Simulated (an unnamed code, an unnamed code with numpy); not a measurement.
# TiO2 (Rutile): band edges, effective masses and transport, part 2 of 2

Aim: where do the bands of TiO2 (Rutile) have their extrema, how heavy are electrons and holes, and what Seebeck coefficient follows?

unnamed code; DFT PBEsol, scalar-relativistic, plane waves, PAW; PAW set soft_1.

So far, gap on the ground-state mesh (eV): 1.87 in steps 2, 3 and 4. The relaxed cell has a = 4.592, c = 2.939 Å (conventional setting).

## Step 5: Bands over the whole zone

Transport needs the bands over the whole zone. They are solved at fixed density on 10×10×16 points, with empty bands.

The input, input.yaml:

```yaml
crystal:
  lattice:
    - [4.591557563, 0.0, 0.0]
    - [0.0, 4.591557563, 0.0]
    - [0.0, 0.0, 2.9390402407]
  atoms:
    - { symbol: Ti, position: [0.0, 0.0, 0.0] }
    - { symbol: Ti, position: [0.5, 0.5, 0.5] }
    - { symbol: O, position: [0.3044241433, 0.3044241433, 0.0] }
    - { symbol: O, position: [0.1955758567, 0.8044241433, 0.5] }
    - { symbol: O, position: [0.6955758567, 0.6955758567, 0.0] }
    - { symbol: O, position: [0.8044241433, 0.1955758567, 0.5] }
kpoints:
  mp_grid: { grid: [6, 6, 8] }
  band_path:
    path:
      - [[0.0, 0.0, 0.0], [0.0, 0.5, 0.0], [0.5, 0.5, 0.0], [0.0, 0.0, 0.0], [0.0, 0.0, 0.5], [0.0, 0.5, 0.5], [0.5, 0.5, 0.5], [0.0, 0.0, 0.5]]
      - [[0.0, 0.5, 0.0], [0.0, 0.5, 0.5]]
      - [[0.5, 0.5, 0.0], [0.5, 0.5, 0.5]]
    npoints: 8
hamiltonian:
  xc: pbesol
  pseudopotentials: { kind: paw, paw: { folder: soft_1 }, xc_functional: pbe }
scf:
  occupations: { method: gaussian, width: 0.01 }
  n_extra_bands: 12
output:
  eigenvalues: true
  boltztrap: { nscf_kmesh: [10, 10, 16] }
basis:
  ecutwfc: 600.0
checkpoint:
  read: start.run
  write: ck
  compress: false
  write_wavefunctions: false
  write_every: 100000
```

Run with:

```sh
$ dft run input.yaml --threads 4 --pin off --max-ram 16384MiB --backend cpu --events-out ev --progress --plain --runs-dir out
```

Numbers of over 12 decimals in the logs are rounded to 6 here.

The program printed:

```text
Warning: checkpoint.read: basis.xc_grid differs: saved 2, current 1 (points along each axis for each point of the dense box; where the key is left out runs that use forces, runs that use the stress, dielectric runs by a finite field, finite-displacement phonons, runs of phonons.displacement_patterns under a GGA or a meta-GGA, phonons by method: dfpt, dielectric runs by the response, runs on support functions, runs on [...]
[...]
Crystal: 6 atoms, lattice volume = 61.962 Å³
Basis set: ecut = 600 eV, 2063 PW (Γ)
Bands: 36, of which v1, the nominal top of the filled ones, is band 24 counted from 1 (23 counted from 0)
Symmetry: 16 space group operations
[...]
k-points: 50 of 288
[...]
SCF iter   2: F=-7199.644588 eV  HF=-7199.644588 eV  |F-HF|=3.46e-11  |Δ(HF+E_count)|=   1.22e-7  Δρ=3.14e-7  dr2=5.03e-11  ethr=1.00e-12  ⟨swp⟩=5.3  Hψ=5408  notcnv=0
SCF 1 converged in 2 iterations: F = -7199.644588 eV  dr2 = 5.03e-11
[...]
NSCF: frozen V_eff on 75 k-points
[...]
SCF converged after 2 iterations
Free energy (F): -7199.644588 eV
[...]
Internal energy: -7199.644588 eV  (E = F + TS)
E sigma→0 (E₀):  -7199.644588 eV
Fermi energy:    9.970476 eV
[...]
--- Band table (eV; the first three rows and the last of 50) ---
  k-point 0: bands = [... 20 lower, 8.3647, 8.5922, 8.5922, 9.0343, 10.9066, 11.1852, 11.4818, 11.5783, ... 8 higher]
  k-point 1: bands = [... 20 lower, 7.7155, 8.2754, 8.2754, 8.9584, 11.2934, 11.3445, 11.3751, 11.7778, ... 8 higher]
  k-point 2: bands = [... 20 lower, 7.2401, 7.5302, 7.5302, 8.5689, 11.2854, 11.6138, 11.9176, 12.2152, ... 8 higher]
  k-point 49: bands = [... 20 lower, 7.7315, 7.7315, 8.3624, 8.3624, 11.6595, 11.6595, 12.2747, 12.2747, ... 8 higher]
```

Elapsed: 8.1 s, on 4 threads of Arm Neoverse V1, shared host; peak memory 0.57 GiB.

Electronic bands along the path, in eV, zero at the Fermi level of the run; v1 is the highest filled band, c1 the lowest empty one:

```tsv
point	v4	v3	v2	v1	c1	c2	c3	c4
Γ	-1.61	-1.38	-1.38	-0.94	0.94	1.22	1.51	1.61
halfway	-2.39	-1.97	-1.76	-1.17	1.24	1.55	1.84	1.91
X	-2.56	-2.56	-1.69	-1.69	1.62	1.62	2.14	2.14
halfway	-2.39	-2.39	-2.04	-2.04	1.34	1.34	1.88	1.88
M	-2.21	-2.21	-2.01	-2.01	0.97	0.97	1.63	1.63
halfway	-2.70	-2.08	-2.05	-1.34	1.01	1.62	1.66	2.15
Γ	-1.61	-1.38	-1.38	-0.94	0.94	1.22	1.51	1.61
halfway	-2.73	-2.44	-2.44	-1.40	1.31	1.64	1.95	2.25
Z	-3.35	-3.35	-2.38	-2.38	2.08	2.08	2.33	2.33
halfway	-2.75	-2.75	-2.58	-2.58	1.54	1.54	2.34	2.34
R	-3.02	-3.02	-1.98	-1.98	0.97	0.97	2.35	2.35
halfway	-2.49	-2.49	-1.82	-1.82	1.25	1.25	2.36	2.36
A	-2.24	-2.24	-1.61	-1.61	1.69	1.69	2.30	2.30
halfway	-2.82	-2.52	-2.34	-2.15	1.18	1.88	2.31	2.35
Z	-3.35	-3.35	-2.38	-2.38	2.08	2.08	2.33	2.33
jump to X	-2.56	-2.56	-1.69	-1.69	1.62	1.62	2.14	2.14
halfway	-2.92	-2.92	-1.79	-1.79	1.65	1.65	2.32	2.32
R	-3.02	-3.02	-1.98	-1.98	0.97	0.97	2.35	2.35
jump to M	-2.21	-2.21	-2.01	-2.01	0.97	0.97	1.63	1.63
halfway	-2.77	-2.77	-2.29	-2.29	1.79	1.79	1.97	1.97
A	-2.24	-2.24	-1.61	-1.61	1.69	1.69	2.30	2.30
```

On this path the gap is direct, 1.87 eV, with the valence top at Γ and the conduction bottom at Γ.

## Step 6: Curvature at the band edges

The curvature is taken from levels at small steps around each extremum, in 13 directions and at two step lengths.

input.yaml, the sections that differ from step 5:

```yaml
kpoints:
  mp_grid: { grid: [6, 6, 8] }
output:
  eigenvalues: true
  eigenstates:
    kpoints:
      - [0.0, 0.0, 0.0]
      - [0.005846153, 0.0, 0.0]
      - [0.0, 0.005846153, 0.0]
      - [0.0, 0.0, 0.003742102]
      - [0.004133854, 0.004133854, 0.0]
      - [0.004133854, -0.004133854, 0.0]
      - [0.004133854, 0.0, 0.002646066]
      - [0.004133854, 0.0, -0.002646066]
      [... 204 more points cut here ...]
# crystal, hamiltonian, scf, basis, checkpoint: as in step 5
```

The program printed:

```text
[...]
Crystal: 6 atoms, lattice volume = 61.962 Å³
Basis set: ecut = 600 eV, 2063 PW (Γ)
Bands: 36, of which v1, the nominal top of the filled ones, is band 24 counted from 1 (23 counted from 0)
Symmetry: 16 space group operations
[...]
k-points: 50 of 288
[...]
SCF iter   2: F=-7199.644588 eV  HF=-7199.644588 eV  |F-HF|=3.46e-11  |Δ(HF+E_count)|=   1.22e-7  Δρ=3.14e-7  dr2=5.03e-11  ethr=1.00e-12  ⟨swp⟩=5.3  Hψ=5408  notcnv=0
SCF 1 converged in 2 iterations: F = -7199.644588 eV  dr2 = 5.03e-11
[...]
SCF converged after 2 iterations
Free energy (F): -7199.644588 eV
[...]
Internal energy: -7199.644588 eV  (E = F + TS)
E sigma→0 (E₀):  -7199.644588 eV
Fermi energy:    9.970476 eV
[...]
--- Band table (eV; the first three rows and the last of 50) ---
  k-point 0: bands = [... 20 lower, 8.3647, 8.5922, 8.5922, 9.0343, 10.9066, 11.1852, 11.4818, 11.5783, ... 8 higher]
  k-point 1: bands = [... 20 lower, 7.7155, 8.2754, 8.2754, 8.9584, 11.2934, 11.3445, 11.3751, 11.7778, ... 8 higher]
  k-point 2: bands = [... 20 lower, 7.2401, 7.5302, 7.5302, 8.5689, 11.2854, 11.6138, 11.9176, 12.2152, ... 8 higher]
  k-point 49: bands = [... 20 lower, 7.7315, 7.7315, 8.3624, 8.3624, 11.6595, 11.6595, 12.2747, 12.2747, ... 8 higher]
```

It took 7.7 s on 4 threads; peak memory 0.61 GiB.

Numbers from this step:

- gap: 1.872 eV
- least direct gap at the extrema: 1.872 eV

Principal masses from central differences at 0.008 and 0.03 1/Å; none where several bands meet, where no mass tensor could be fitted or where the gap at the point is too small for a parabola. Band extrema:

```tsv
band	point	k1	k2	k3	valleys in the zone	degeneracy	E - E_VBM (eV)	direct gap there (eV)	m1 (m_e)	m2 (m_e)	m3 (m_e)	DOS mass of one valley (m_e)	conductivity mass (m_e)	non-parabolicity (1/eV)
conduction	Γ	0	0	0	1	1	1.872	1.872	0.537	1.12	1.12	0.878	0.824	-
conduction	M	-0.5	-0.5	0	1	2	1.907	2.978	-	-	-	-	-	-
conduction	R	0	-0.5	-0.5	2	2	1.912	2.958	-	-	-	-	-	-
valence	Γ	0	0	0	1	1	0	1.872	2.74	2.74	4.52	3.24	3.16	-
```

Cartesian directions of the cell. Directional masses, by row:

```tsv
band	point	branch from the edge	offset from the edge (eV)	m along 100 (m_e)	m along 010 (m_e)	m along 001 (m_e)	m along 110 (m_e)	m along 101 (m_e)	m along 011 (m_e)	m along 111 (m_e)
conduction	Γ	1	0	1.11	1.11	0.537	1.13	0.726	0.726	0.826
conduction	M	1	0	0.812	0.812	0.733	14.8	0.77	0.77	2
conduction	M	2	0	0.812	0.812	0.733	0.416	0.77	0.77	0.486
conduction	R	1	0	1.52	0.561	0.999	1.67	1.21	2.36	2.63
conduction	R	2	0	1.52	0.561	0.999	0.544	1.21	0.424	0.523
valence	Γ	1	0	2.73	2.73	4.56	2.76	3.4	3.4	3.16
```

Band alignment, in eV, zero at the valence-band maximum:

```tsv
	energy (eV)
conduction Γ	1.87
conduction M	1.91
conduction M	1.91
conduction R	1.91
conduction R	1.91
valence Γ	0.00
```

The refined gap is 1.872 eV, within a few meV of the value on the ground-state mesh.

## Step 7: Boltzmann transport at constant relaxation time

Boltzmann transport with one relaxation time: doping only moves the chemical potential, and τ drops out of the Seebeck and Hall coefficients.

This step: DFT PBEsol, scalar-relativistic, plane waves, PAW; PAW set soft_1 (unnamed code with numpy post-processing).

This step gave:

* hole density-of-states mass at 300 K: 2.58 m_e, all valleys
* electron density-of-states mass at 300 K: 2.53 m_e, all valleys; rough where light
* gap used: 1.872 eV

Rigid bands, constant relaxation time; rows that the mesh does not resolve are left out; y agrees with x. Transport, by row, the first 40 of 48 rows:

```tsv
T (K)	doping (cm^-3, + holes)	mu - E_VBM (eV)	S x (uV/K)	S z (uV/K)	sigma/tau x (1/(Ω m s))	sigma/tau z (1/(Ω m s))	kappa_e/tau x (W/(m K s))	kappa_e/tau z (W/(m K s))	S² sigma/tau x (W/(m K² s))	S² sigma/tau z (W/(m K² s))	R_H, B along z (cm³/C)	Lorenz number (1e-8 V²/K²)	conductivity mass (m_e)	minority/majority carriers	mean S with tau ~ 1/DOS (uV/K)
300	-1.00e21	1.955	-155.1	-147.4	2.69e19	3.00e19	1.60e14	1.76e14	6.47e11	6.52e11	-0.00186	1.97	1.01	1.50e-34	-89.8
300	-3.00e20	1.909	-239.3	-230.2	8.34e18	9.61e18	5.11e13	5.76e13	4.78e11	5.09e11	-0.00824	2.02	0.964	3.00e-33	-128.5
300	-1.00e20	1.875	-324.5	-312.9	2.81e18	3.30e18	1.77e13	2.06e13	2.95e11	3.23e11	-0.0278	2.1	0.949	3.30e-32	-183.6
300	-3.00e19	1.842	-423.5	-410.1	8.43e17	1.00e18	5.46e12	6.46e12	1.51e11	1.69e11	-0.0971	2.16	0.944	3.90e-31	-267.2
300	-1.00e19	1.813	-516.6	-502.5	2.81e17	3.36e17	1.84e12	2.19e12	7.49e10	8.48e10	-0.296	2.18	0.942	3.60e-30	-355.2
300	-3.00e18	1.782	-619.7	-605.4	8.42e16	1.01e17	5.53e11	6.61e11	3.24e10	3.70e10	-0.991	2.19	0.942	4.10e-29	-456.4
300	-1.00e18	1.753	-714.2	-699.8	2.81e16	3.36e16	1.85e11	2.21e11	1.43e10	1.65e10	-2.98	2.19	0.942	3.70e-28	-550.4
300	-1.00e17	1.693	-912.6	-898.1	2.81e15	3.36e15	1.85e10	2.21e10	2.34e9	2.71e9	-29.8	2.19	0.941	3.70e-26	-748.5
300	1.00e17	0.1795	806.7	812.2	1.41e15	9.35e14	7.64e9	5.17e9	9.18e8	6.17e8	61.8	1.81	2.25	3.70e-26	775.2
300	1.00e18	0.1199	608.3	613.8	1.41e16	9.35e15	7.64e10	5.17e10	5.22e9	3.52e9	6.18	1.81	2.25	3.70e-28	576.9
300	3.00e18	0.0913	513.7	519.2	4.24e16	2.81e16	2.30e11	1.55e11	1.12e10	7.57e9	2.06	1.82	2.25	4.10e-29	482.4
300	1.00e19	0.0595	410.3	415.7	1.41e17	9.38e16	7.69e11	5.21e11	2.38e10	1.62e10	0.618	1.82	2.24	3.60e-30	379.2
300	3.00e19	0.0291	316.7	322	4.26e17	2.84e17	2.34e12	1.59e12	4.27e10	2.94e10	0.206	1.84	2.23	3.70e-31	286.3
300	1.00e20	-0.009	216.7	221.5	1.44e18	9.66e17	8.15e12	5.54e12	6.74e10	4.74e10	0.0616	1.9	2.2	2.50e-32	188.4
300	3.00e20	-0.0574	133.3	136.7	4.41e18	3.04e18	2.68e13	1.84e13	7.84e10	5.67e10	0.0204	2.02	2.14	1.30e-33	109.6
300	1.00e21	-0.1556	62.5	64.2	1.53e19	1.08e19	1.02e14	7.29e13	6.00e10	4.45e10	0.00608	2.22	2.04	8.70e-36	45.9
600	-1.00e21	1.914	-226.8	-223.1	2.45e19	2.65e19	2.38e14	2.68e14	1.26e12	1.32e12	-0.00145	1.64	1.12	2.20e-17	-161.6
600	-3.00e20	1.842	-325.7	-320.5	7.51e18	8.23e18	7.27e13	8.23e13	7.96e11	8.45e11	-0.00553	1.63	1.09	3.00e-16	-241.6
600	-1.00e20	1.782	-418.6	-412.9	2.52e18	2.77e18	2.44e13	2.77e13	4.42e11	4.73e11	-0.0174	1.63	1.08	2.80e-15	-326.4
600	-3.00e19	1.719	-521.8	-515.8	7.58e17	8.35e17	7.35e12	8.36e12	2.06e11	2.22e11	-0.0589	1.64	1.08	3.20e-14	-426.2
600	-1.00e19	1.662	-616.2	-610.2	2.53e17	2.79e17	2.45e12	2.79e12	9.60e10	1.04e11	-0.178	1.64	1.08	2.90e-13	-519.7
600	-3.00e18	1.6	-719.9	-713.9	7.58e16	8.37e16	7.36e11	8.38e11	3.93e10	4.26e10	-0.593	1.64	1.08	3.20e-12	-623
600	-1.00e18	1.543	-814.6	-808.5	2.53e16	2.79e16	2.45e11	2.79e11	1.68e10	1.82e10	-1.78	1.64	1.08	2.90e-11	-717.6
600	-1.00e17	1.424	-1013	-1007	2.53e15	2.79e15	2.45e10	2.79e10	2.59e9	2.83e9	-17.8	1.64	1.08	2.90e-9	-915.9
600	1.00e17	0.4076	886.4	891.5	1.47e15	1.02e15	1.54e10	1.10e10	1.15e9	8.07e8	61.1	1.76	2.14	2.90e-9	853
600	1.00e18	0.2885	688	693.1	1.47e16	1.02e16	1.54e11	1.10e11	6.96e9	4.88e9	6.11	1.76	2.14	2.90e-11	654.6
600	3.00e18	0.2316	593.4	598.5	4.41e16	3.05e16	4.62e11	3.30e11	1.55e10	1.09e10	2.04	1.76	2.14	3.20e-12	560
600	1.00e19	0.1688	489.7	494.8	1.47e17	1.02e17	1.54e12	1.10e12	3.53e10	2.49e10	0.611	1.76	2.14	2.90e-13	456.4
600	3.00e19	0.1105	395.4	400.5	4.42e17	3.06e17	4.65e12	3.33e12	6.91e10	4.90e10	0.204	1.77	2.13	3.10e-14	362.3
600	1.00e20	0.0429	293	297.9	1.48e18	1.03e18	1.58e13	1.13e13	1.27e11	9.10e10	0.0611	1.79	2.12	2.50e-15	260.6
600	3.00e20	-0.0292	202.2	206.8	4.47e18	3.13e18	4.93e13	3.57e13	1.83e11	1.34e11	0.0203	1.85	2.1	2.10e-16	171.2
600	1.00e21	-0.144	112.2	117.1	1.50e19	1.07e19	1.82e14	1.35e14	1.89e11	1.47e11	0.00606	2.04	2.08	6.80e-18	82.4
900	-1.00e21	1.857	-267.3	-265.7	2.20e19	2.37e19	2.81e14	3.04e14	1.58e12	1.68e12	-0.00125	1.42	1.25	1.90e-11	-214.6
900	-3.00e20	1.755	-369.2	-367	6.74e18	7.28e18	8.49e13	9.24e13	9.18e11	9.80e11	-0.0045	1.4	1.22	2.30e-10	-308.3
900	-1.00e20	1.668	-463.3	-460.8	2.26e18	2.44e18	2.84e13	3.09e13	4.84e11	5.19e11	-0.0138	1.4	1.22	2.10e-9	-399.4
900	-3.00e19	1.574	-566.8	-564.3	6.78e17	7.35e17	8.51e12	9.30e12	2.18e11	2.34e11	-0.0465	1.4	1.21	2.40e-8	-501.9
900	-1.00e19	1.488	-661.4	-658.9	2.26e17	2.45e17	2.84e12	3.10e12	9.90e10	1.06e11	-0.14	1.4	1.21	2.20e-7	-596.1
900	-3.00e18	1.395	-765.1	-762.6	6.79e16	7.35e16	8.52e11	9.31e11	3.97e10	4.28e10	-0.466	1.4	1.21	2.40e-6	-699.7
900	-1.00e18	1.31	-859.8	-857.2	2.26e16	2.45e16	2.86e11	3.11e11	1.67e10	1.80e10	-1.4	1.41	1.21	2.20e-5	-794.3
900	-1.00e17	1.131	-1054	-1053	2.27e15	2.46e15	4.67e10	4.41e10	2.53e9	2.73e9	-13.9	2.18	1.21	0.0022	-979.7
```

Mean of the diagonal. Seebeck coefficient against p-type doping:

```tsv
p-type doping (cm^-3)	300 K (μV/K)	600 K (μV/K)	900 K (μV/K)
1.0e17	808	888	927
1.0e18	610	690	739
3.0e18	516	595	644
1.0e19	412	491	540
3.0e19	318	397	446
1.0e20	218	295	343
3.0e20	134	204	251
1.0e21	63.1	114	158
```

The density of states has structure finer than the step of the table below, so its rows give means over 0.1 eV, whole bins alone (the curve runs from -1.5 to 3.36 eV). Peaks (eV: height): -1.46: 6.11, 2.60: 8.60, 3.08: 8.77, 3.28: 16.1.

The density of states by energy, zero at the valence-band maximum; means over each step:

```tsv
energy (eV)	density of states (states/eV/cell)
-1.4	4.80
-1.3	4.41
-1.2	4.73
-1.1	4.77
-1.0	5.32
-0.9	5.17
-0.8	4.49
-0.7	3.25
-0.6	1.83
-0.5	1.38
-0.4	1.04
-0.3	0.773
-0.2	0.593
-0.1	0.443
0.0	0.131
0.1	0
0.2	0
0.3	0
0.4	0
0.5	0
0.6	0
0.7	0
0.8	0
0.9	0
1.0	0
1.1	0
1.2	0
1.3	0
1.4	0
1.5	0
1.6	0
1.7	0
1.8	0
1.9	0.337
2.0	2.25
2.1	3.68
2.2	4.22
2.3	4.14
2.4	4.20
2.5	5.24
2.6	7.79
2.7	7.50
2.8	6.27
2.9	6.28
3.0	6.19
3.1	7.62
3.2	7.80
3.3	11.5
```

Settings: bands on 10×10×16 points, 1244 star functions (5 a point), sums on 60×60×96; no shift of the gap.

The thermal density-of-states mass of electrons, 2.5 mₑ, differs from 0.88 mₑ from the curvature and the valley count: further valleys within a few kT add their states.

## Step 8: What came out

```yaml
gap: 1.872 eV, direct
valence_band_maximum: Γ
conduction_band_minimum: Γ
electron_masses_m: 0.537, 1.12, 1.12
hole_masses_m: 2.74, 2.74, 4.52
seebeck_coefficient_at_300_k_n_type_1e19_cm_minus3_x_y_z: -517, -517, -502 µV/K
seebeck_coefficient_at_300_k_p_type_1e19_cm_minus3_x_y_z: 410, 410, 416 µV/K
```

TiO2 (Rutile) has a direct gap of 1.87 eV at this level, from Γ to Γ, with conductivity masses of 0.82 mₑ (from the curvature) for electrons and 3.2 mₑ for holes. The conduction valley is anisotropic: its heaviest mass is 2.1 times its lightest. A second conduction valley lies only 0.035 eV higher, within a few kT at 300 K, so it holds a share of the electrons that grows with its mass, and the mass of the lowest valley alone does not describe them. At 1e20 cm⁻³ and 300 K the power factor over τ is larger for electrons, by a factor of 5.0; equal relaxation times are assumed, which favours heavy bands. Between 1e17 and 1e18 cm⁻³ the Seebeck coefficient of holes falls by 198 µV/K, the (k/e) ln 10 = 198 µV/K a decade of a non-degenerate gas. At 300 K and 1e18 cm⁻³ the electrons give a Lorenz number of 2.19e-8 V²/K², against 1.86e-8 for one parabolic band: non-parabolic or further bands raise it, and so does an edge that the interpolation resolves poorly, so the value is rough. Semilocal functionals usually give gaps that are too small, and light masses that are too light along with them. The PAW files were made for PBE, whichever functional acts on the valence electrons.

Comparison with the measured values:

| quantity | measured | PBEsol |
| --- | --- | --- |
| band gap (direct gap) (eV) | 3.03 | 1.87 (-1.16 eV) |

Measured values from arxiv:2011.08928 (2020).

**Verdict.** The band gap is off by -1.16 eV: a clear miss. Local and semilocal functionals usually give gaps below the measured ones. An optical gap can lie under the band gap by the exciton's binding. Zero-point and thermal motion shift the measured gap.

[Launcher and loader lines and one remark on files are left out of these logs.]

[Logs are printed without paths, hosts, clocks, repeated set-up lines and the standing remarks that a program may print on its own settings, such as how far it seeks lower states.]

[Hosts, paths, dates, database ids (printed as entryN), source tags and the programs' standing remarks are cut or masked in the printed files.]
